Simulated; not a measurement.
## AlPO4 (P3_121): the host for defect calculations: cost of one run

Plane-wave PAW DFT, LDA; single point of the defect-free supercell, a test of its k-points. The cell holds 216 atoms.

pristine.sampling/input.yaml reads:

```yaml
crystal:
  lattice:
    - [14.6565199487, 8.56e-08, 0.0]
    - [-9.89e-08, 16.9238914756, 0.0]
    - [0.0, 0.0, 10.8476366145]
  atoms:
    - { symbol: Al, position: [0.1538190875, 0.0, 0.3333333333] }
    - { symbol: Al, position: [0.3204857542, 0.25, 0.3333333333] }
    - { symbol: Al, position: [0.0897571229, 0.3653643156, 0.6666666667] }
    - { symbol: Al, position: [0.2564237896, 0.1153643156, 0.6666666667] }
    - { symbol: Al, position: [0.0897571229, 0.1346356844, 0.0] }
    - { symbol: Al, position: [0.2564237896, 0.3846356844, 0.0] }
    - { symbol: P, position: [0.153520982, 0.0, 0.8333333333] }
    - { symbol: P, position: [0.3201876487, 0.25, 0.8333333333] }
    - { symbol: P, position: [0.0899061757, 0.3651407365, 0.1666666667] }
    - { symbol: P, position: [0.2565728423, 0.1151407365, 0.1666666667] }
    - { symbol: P, position: [0.0899061757, 0.1348592635, 0.5] }
    - { symbol: P, position: [0.2565728423, 0.3848592635, 0.5] }
    - { symbol: O, position: [0.0202809073, 0.1027389202, 0.1197085146] }
    - { symbol: O, position: [0.186947574, 0.3527389202, 0.1197085146] }
    - { symbol: O, position: [0.0537872928, 0.2138412204, 0.4530418479] }
    - { symbol: O, position: [0.2204539594, 0.4638412204, 0.4530418479] }
    - { symbol: O, position: [0.0925984666, 0.4334198594, 0.7863751813] }
    - { symbol: O, position: [0.2592651332, 0.1834198594, 0.7863751813] }
    - { symbol: O, position: [0.0202809073, 0.3972610798, 0.5469581521] }
    - { symbol: O, position: [0.186947574, 0.1472610798, 0.5469581521] }
    - { symbol: O, position: [0.0537872928, 0.2861587796, 0.2136248187] }
    - { symbol: O, position: [0.2204539594, 0.0361587796, 0.2136248187] }
    - { symbol: O, position: [0.0925984666, 0.0665801406, 0.8802914854] }
    - { symbol: O, position: [0.2592651332, 0.3165801406, 0.8802914854] }
    - { symbol: O, position: [0.0881551833, 0.07526328, 0.3942738334] }
    - { symbol: O, position: [0.25482185, 0.32526328, 0.3942738334] }
    - { symbol: O, position: [0.047325795, 0.2784847475, 0.7276071667] }
    - { symbol: O, position: [0.2139924617, 0.0284847475, 0.7276071667] }
    - { symbol: O, position: [0.0311856883, 0.3962519725, 0.0609405] }
    - { symbol: O, position: [0.197852355, 0.1462519725, 0.0609405] }
[... 180 atom lines left out ...]
    - { symbol: O, position: [0.75482185, 0.92473672, 0.2723928333] }
    - { symbol: O, position: [0.9214885167, 0.67473672, 0.2723928333] }
    - { symbol: O, position: [0.7139924617, 0.7215152525, 0.9390595] }
    - { symbol: O, position: [0.8806591284, 0.9715152525, 0.9390595] }
    - { symbol: O, position: [0.697852355, 0.6037480275, 0.6057261666] }
    - { symbol: O, position: [0.8645190217, 0.8537480275, 0.6057261666] }
basis:
  ecutwfc: 420
  xc_grid: 2
hamiltonian:
  xc: lda
kpoints:
  mp_grid: { grid: [1, 1, 1] }
scf:
  occupations: { method: fermi_dirac, width: 0.01 }
  max_iter: 80
```

Started as:

```
$ dft run input.yaml --threads 4 --pin off --max-ram 15073MiB --backend cpu --events-out ev --progress --plain --runs-dir out
```

For reference, a run of the same kind (18 atoms, 20 k-points, 66 bands and 4,375 plane waves; 7 SCF cycles) took 5.3 s and 0.67 GiB on the same hardware.

What time and memory should one allow on 4 threads of Arm Neoverse V2, shared host?

A cutoff of 420 eV is a sphere of radius 10.5 Å⁻¹, so a cell of 2691 Å³ holds about V·G³/6π² = 52,585 plane waves. At two electrons a band, the 1152 electrons need 576 bands, and 216 more are carried. The run has 1 k-point, 792 bands and 52,641 plane waves. Taking the work of a cycle as k-points × spins × bands × plane waves, that is 7.2 times the reference, or 38 s at the reference's 7 cycles. The run needed 8 SCF cycles, which makes it about 44 s. One copy of the wavefunctions takes 0.62 GiB at 16 bytes a coefficient, against 0.086 GiB in the reference; grids, projectors and work arrays come on top. Measured: about 45 s, with a peak of 4.4 GiB. The estimate holds within 25 %.

[Logs are printed without paths, hosts, clocks, repeated set-up lines and the standing remarks that a program may print on its own settings, such as how far it seeks lower states.]

[Hosts, paths, dates, database ids (printed as entryN), source tags and the programs' standing remarks are cut or masked in the printed files.]

[Runs of the host that timed out are not shown.]

[For some hosts the program warned that the k-mesh of the response run may be too coarse for force constants and the static dielectric constant; such warnings are not always shown.]
